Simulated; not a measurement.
# Cost against accuracy in the optics of CdH2SO (model structure), part 2 of 2

Aim: to see which settings the spectrum of CdH2SO (model structure) depends on, and what each costs. The structure is a model built here, which may or may not match a known phase.

DFT, PBE, plane-wave PAW, default files, scalar-relativistic, independent-particle optical response without local fields.

So far. Step 4 (Scissors of 1.5 eV): The static polarisability goes from 1.57 to 1.26 Å, the least direct gap goes from 1.81 to 3.31 eV, the onset goes from 2.19 to 3.37 eV and the strongest peak goes from 8.29 to 9.79 eV, at about the same cost. Step 5 (Biaxial strain, x -2.0 %, y -2.0 %): The static polarisability goes from 1.57 to 1.58 Å, the least direct gap goes from 1.81 to 1.72 eV, the onset goes from 2.19 to 2.23 eV and the strongest peak goes from 8.29 to 8.25 eV, at about the same cost.

### 7. Coarser mesh, 6×6×1

The spectrum is a sum over the zone, so the mesh is the first thing to converge.

The input, input.yaml:

```yaml
crystal:
  lattice:
    - [4.1943787102, -0.0371532998, 0.0]
    - [2.120256848, 3.0781948523, 0.0]
    - [0.0, 0.0, 32.8970570704]
  atoms:
    - { symbol: Cd, position: [0.3476551493, 0.3232776167, 0.2999851271] }
    - { symbol: S, position: [-0.0060824453, 0.019124453, 0.3434741023] }
    - { symbol: O, position: [0.6736100353, 0.6618476571, 0.2691060104] }
    - { symbol: H, position: [0.1045210335, 0.7661988582, 0.3769169247] }
    - { symbol: H, position: [0.6692861072, 0.6687462949, 0.2395769719] }
  periodic: [true, true, false]
kpoints:
  mp_grid: { grid: [8, 9, 1] }
scf:
  occupations: { method: fixed }
hamiltonian:
  xc: pbe
  pseudopotentials: { kind: paw }
output:
  optics:
    e_range: [0, 15]
    de: 0.05
    sigma: 0.15
    nscf_kmesh: { grid: [6, 6, 1] }
    bands: { spectra_wanted_up_to: 15 }
```

The run is started by

```sh
dft run input.yaml --threads 4 --pin off --max-ram 8192MiB --backend cpu --events-out ev --progress --plain --runs-dir out
```

Numbers of over 12 decimals in the logs are rounded to 6 here.

Log:

```text
[...]
Crystal: 5 atoms, lattice volume = 427.329 Å³
Basis set: ecut = 420 eV, 8325 PW (Γ)
Bands: 22, of which v1, the nominal top of the filled ones, is band 17 counted from 1 (16 counted from 0)
[...]
k-points: 37 of 72 (time reversal used)
[...]
SCF 1 converged in 11 iterations: F = -9756.125799 eV  dr2 = 5.89e-12
[...]
SCF converged after 11 iterations
Free energy (F): -9756.125799 eV
[...]
Fermi energy:    -4.476472 eV
[...]
(head of the table of spectra)
# eps_inf(xx yy zz) = 1.600982 1.609205 1.505416
# eps_inf_bands = all
# eps_inf_summed_bands(xx yy zz) = 1.574736 1.583235 1.481519
# eps_inf_completed(xx yy zz) = 1.600982 1.609205 1.505416
# k_sum = mesh_cells
# eps2_relative_error = 0.0005
# eps_inf_relative_error = 0.0048
# f_sum_n_eff(xx yy zz) = 13.624214 13.770440 14.773783 of n_electrons = 34.000000
# f_sum_n_eff_momentum_only(xx yy zz) = 13.384707 13.683318 14.567407
# n_bands = 93
# n_bands_set_by = photon_energy
# valid_up_to_ev = 20.386592
# evaluated_top_ev = 125.350000
# all_electron_strengths = true
# band_completion = completed
# lanczos_steps = 7
# wanted_up_to_ev = 15.000000
# change_inside_cells = 0.0006 (estimated)
```

It took 22 s on 4 threads of AMD EPYC 9R45 (Zen 5), shared host; peak memory 1.9 GiB.

This step gave:

- static polarisability along x: 1.573 Å
- onset (0.5 % absorbance, or the direct gap if higher): 2.190 eV
- strongest absorbance peak: 8.294 eV
- peak absorbance: 9.943 %
- least direct gap on the mesh: 1.810 eV
- bands summed: 93
- spectra valid up to: 20.39 eV
- program's estimate of the k-sum error in Im epsilon: 0.05 %
- electrons in the f-sum: 13.62

The absorbance of the free sheet, E ∥ x has structure finer than the step of the table below, so its rows give means over 0.5 eV, whole bins alone (the curve runs from 0 to 15 eV). Peaks (eV: height): base run 5.90: 8.06, 8.30: 9.94, 12.20: 7.17; coarser mesh, 6×6×1 5.90: 8.06, 8.30: 9.94, 12.20: 7.17.

The runs together, line E ∥ x. The absorbance of the free sheet, E ∥ x by photon energy; means over each step:

| photon energy (eV) | base run (%) | coarser mesh, 6×6×1 (%) |
| --- | --- | --- |
| 1.0 | 0 | 0 |
| 1.5 | 0.0135 | 0.0135 |
| 2.0 | 0.371 | 0.371 |
| 2.5 | 0.737 | 0.737 |
| 3.0 | 0.896 | 0.896 |
| 3.5 | 2.27 | 2.27 |
| 4.0 | 3.13 | 3.13 |
| 4.5 | 2.74 | 2.74 |
| 5.0 | 4.30 | 4.31 |
| 5.5 | 6.51 | 6.51 |
| 6.0 | 7.66 | 7.66 |
| 6.5 | 7.46 | 7.46 |
| 7.0 | 6.58 | 6.58 |
| 7.5 | 6.50 | 6.50 |
| 8.0 | 8.77 | 8.77 |
| 8.5 | 9.06 | 9.06 |
| 9.0 | 7.34 | 7.34 |
| 9.5 | 6.10 | 6.10 |
| 10.0 | 5.67 | 5.67 |
| 10.5 | 5.25 | 5.26 |
| 11.0 | 6.52 | 6.52 |
| 11.5 | 6.46 | 6.46 |
| 12.0 | 6.19 | 6.20 |
| 12.5 | 5.98 | 5.98 |
| 13.0 | 4.85 | 4.85 |
| 13.5 | 4.18 | 4.18 |
| 14.0 | 4.03 | 4.03 |
| 14.5 | 3.99 | 3.99 |

The static polarisability stays at 1.57 Å, the least direct gap stays at 1.81 eV, the onset stays at 2.19 eV and the strongest peak stays at 8.29 eV, in 41 % of the base run's time.

### 8. Uniaxial strain, x -2.0 %

Deforming the cell changes overlaps and with them gaps and oscillator strengths.

input.yaml: that of step 7 with these lines changed.

```diff
@@ -2,4 +2,4 @@
   lattice:
-    - [4.1943787102, -0.0371532998, 0.0]
-    - [2.120256848, 3.0781948523, 0.0]
+    - [4.110491136, -0.0371532998, 0.0]
+    - [2.0778517111, 3.0781948523, 0.0]
     - [0.0, 0.0, 32.8970570704]
@@ -24,3 +24,3 @@
     sigma: 0.15
-    nscf_kmesh: { grid: [6, 6, 1] }
+    nscf_kmesh: { grid: [12, 12, 1] }
     bands: { spectra_wanted_up_to: 15 }
```

Log:

```text
[...]
Crystal: 5 atoms, lattice volume = 418.783 Å³
Basis set: ecut = 420 eV, 8177 PW (Γ)
Bands: 22, of which v1, the nominal top of the filled ones, is band 17 counted from 1 (16 counted from 0)
[...]
k-points: 37 of 72 (time reversal used)
[...]
SCF 1 converged in 11 iterations: F = -9756.119748 eV  dr2 = 3.83e-12
[...]
SCF converged after 11 iterations
Free energy (F): -9756.119748 eV
[...]
Fermi energy:    -4.367660 eV
[...]
(head of the table of spectra)
# eps_inf(xx yy zz) = 1.602311 1.611595 1.513207
# eps_inf_bands = all
# eps_inf_summed_bands(xx yy zz) = 1.575903 1.585435 1.489118
# eps_inf_completed(xx yy zz) = 1.602311 1.611595 1.513207
# k_sum = mesh_cells
# eps2_relative_error = 0.0005
# eps_inf_relative_error = 0.0051
# f_sum_n_eff(xx yy zz) = 13.721770 13.853528 14.850141 of n_electrons = 34.000000
# f_sum_n_eff_momentum_only(xx yy zz) = 13.460399 13.735349 14.614522
# n_bands = 93
# n_bands_set_by = photon_energy
# valid_up_to_ev = 20.500939
# evaluated_top_ev = 125.200000
# all_electron_strengths = true
# band_completion = completed
# lanczos_steps = 6
# wanted_up_to_ev = 15.000000
# change_inside_cells = 0.0003 (estimated)
```

The job ended after 53 s (4 threads; peak memory 2.8 GiB).

Numbers from this step:

```
static polarisability along x                         : 1.577 Å
onset (0.5 % absorbance, or the direct gap if higher) : 2.223 eV
strongest absorbance peak                             : 8.277 eV
peak absorbance                                       : 10.01 %
least direct gap on the mesh                          : 1.736 eV
spectra valid up to                                   : 20.50 eV
electrons in the f-sum                                : 13.72
```

The atoms keep their fractional positions in the strained cell; they aren't relaxed.

The absorbance of the free sheet, E ∥ x has structure finer than the step of the table below, so its rows give means over 0.5 eV, whole bins alone (the curve runs from 0 to 15 eV). Peaks (eV: height): base run 5.90: 8.06, 8.30: 9.94, 12.20: 7.17; uniaxial strain, x -2.0 % 6.40: 8.34, 8.30: 9.99, 11.45: 6.86, 12.30: 7.15.

The runs together, line E ∥ x. The absorbance of the free sheet, E ∥ x by photon energy; means over each step:

| photon energy (eV) | base run (%) | uniaxial strain, x -2.0 % (%) |
| --- | --- | --- |
| 1.0 | 0 | 0 |
| 1.5 | 0.0135 | 0.0302 |
| 2.0 | 0.371 | 0.366 |
| 2.5 | 0.737 | 0.696 |
| 3.0 | 0.896 | 0.814 |
| 3.5 | 2.27 | 2.11 |
| 4.0 | 3.13 | 3.00 |
| 4.5 | 2.74 | 2.69 |
| 5.0 | 4.30 | 4.02 |
| 5.5 | 6.51 | 6.25 |
| 6.0 | 7.66 | 7.89 |
| 6.5 | 7.46 | 7.93 |
| 7.0 | 6.58 | 6.77 |
| 7.5 | 6.50 | 6.33 |
| 8.0 | 8.77 | 8.80 |
| 8.5 | 9.06 | 9.34 |
| 9.0 | 7.34 | 8.27 |
| 9.5 | 6.10 | 6.36 |
| 10.0 | 5.67 | 5.73 |
| 10.5 | 5.25 | 5.76 |
| 11.0 | 6.52 | 6.59 |
| 11.5 | 6.46 | 6.73 |
| 12.0 | 6.19 | 5.90 |
| 12.5 | 5.98 | 6.26 |
| 13.0 | 4.85 | 5.34 |
| 13.5 | 4.18 | 4.40 |
| 14.0 | 4.03 | 4.10 |
| 14.5 | 3.99 | 4.07 |

The static polarisability goes from 1.57 to 1.58 Å, the least direct gap goes from 1.81 to 1.74 eV, the onset goes from 2.19 to 2.22 eV and the strongest peak goes from 8.29 to 8.28 eV, at about the same cost.

### 9. Runs side by side

Missteps, static runs and runs along another axis are left out of this table.

Times are for 4 threads of AMD EPYC 9R45 (Zen 5), shared host. The series side by side:

| no. | run | least direct gap on the mesh (eV) | static polarisability along x (Å) | onset (0.5 % absorbance, or the direct gap if higher) (eV) | strongest absorbance peak (eV) | time | memory (GiB) |
| --- | --- | --- | --- | --- | --- | --- | --- |
| 1 | spectrum | 1.810 | 1.573 | 2.190 | 8.294 | 53 s | 2.8 |
| 2 | scissors of 1.5 eV | 3.310 | 1.264 | 3.372 | 9.791 | 50 s | 2.6 |
| 3 | biaxial strain, x -2.0 %, y -2.0 % | 1.715 | 1.580 | 2.231 | 8.252 | 53 s | 2.8 |
| 4 | coarser mesh, 6×6×1 | 1.810 | 1.573 | 2.190 | 8.294 | 22 s | 1.9 |
| 5 | uniaxial strain, x -2.0 % | 1.736 | 1.577 | 2.223 | 8.277 | 53 s | 2.8 |

### 10. Outcome

| Quantity | Value |
| --- | --- |
| static polarisability along x | 1.57 Å |
| onset (0.5 % absorbance, or the direct gap if higher) | 2.19 eV |
| strongest absorbance peak | 8.29 eV |
| peak absorbance | 9.94 % |

**Reading.** The static polarisability, missteps apart, moves most in “scissors of 1.5 eV” (-20 %). It changes by under 1 % in “biaxial strain, x -2.0 %, y -2.0 %”, “uniaxial strain, x -2.0 %” and “coarser mesh, 6×6×1”. In the base run the highest peak of the absorbance is 9.9 % of normally incident light, at 8.29 eV (E ∥ x, up to 15 eV). Across the runs of step 9 the least direct gap on the mesh runs from 1.72 eV (biaxial strain, x -2.0 %, y -2.0 %) to 3.31 eV (scissors of 1.5 eV), while the wall time spans a factor of 2.4. Excitons and phonon-assisted transitions are missing, and so are local fields; PBE gaps are as a rule too small, which pulls the onset down and the polarisability up. In the base run ε includes the program's bounded estimate of what the bands above those summed add. In the base run the cell is 32.9 Å high, and the in-plane polarisability is (ε − 1) times that height over 4π; a run in another cell uses its own height.

[Logs are printed without paths, hosts, clocks, repeated set-up lines and the standing remarks that a program may print on its own settings, such as how far it seeks lower states.]

[Hosts, paths, dates, database ids (printed as entryN), source tags and the programs' standing remarks are cut or masked in the printed files.]
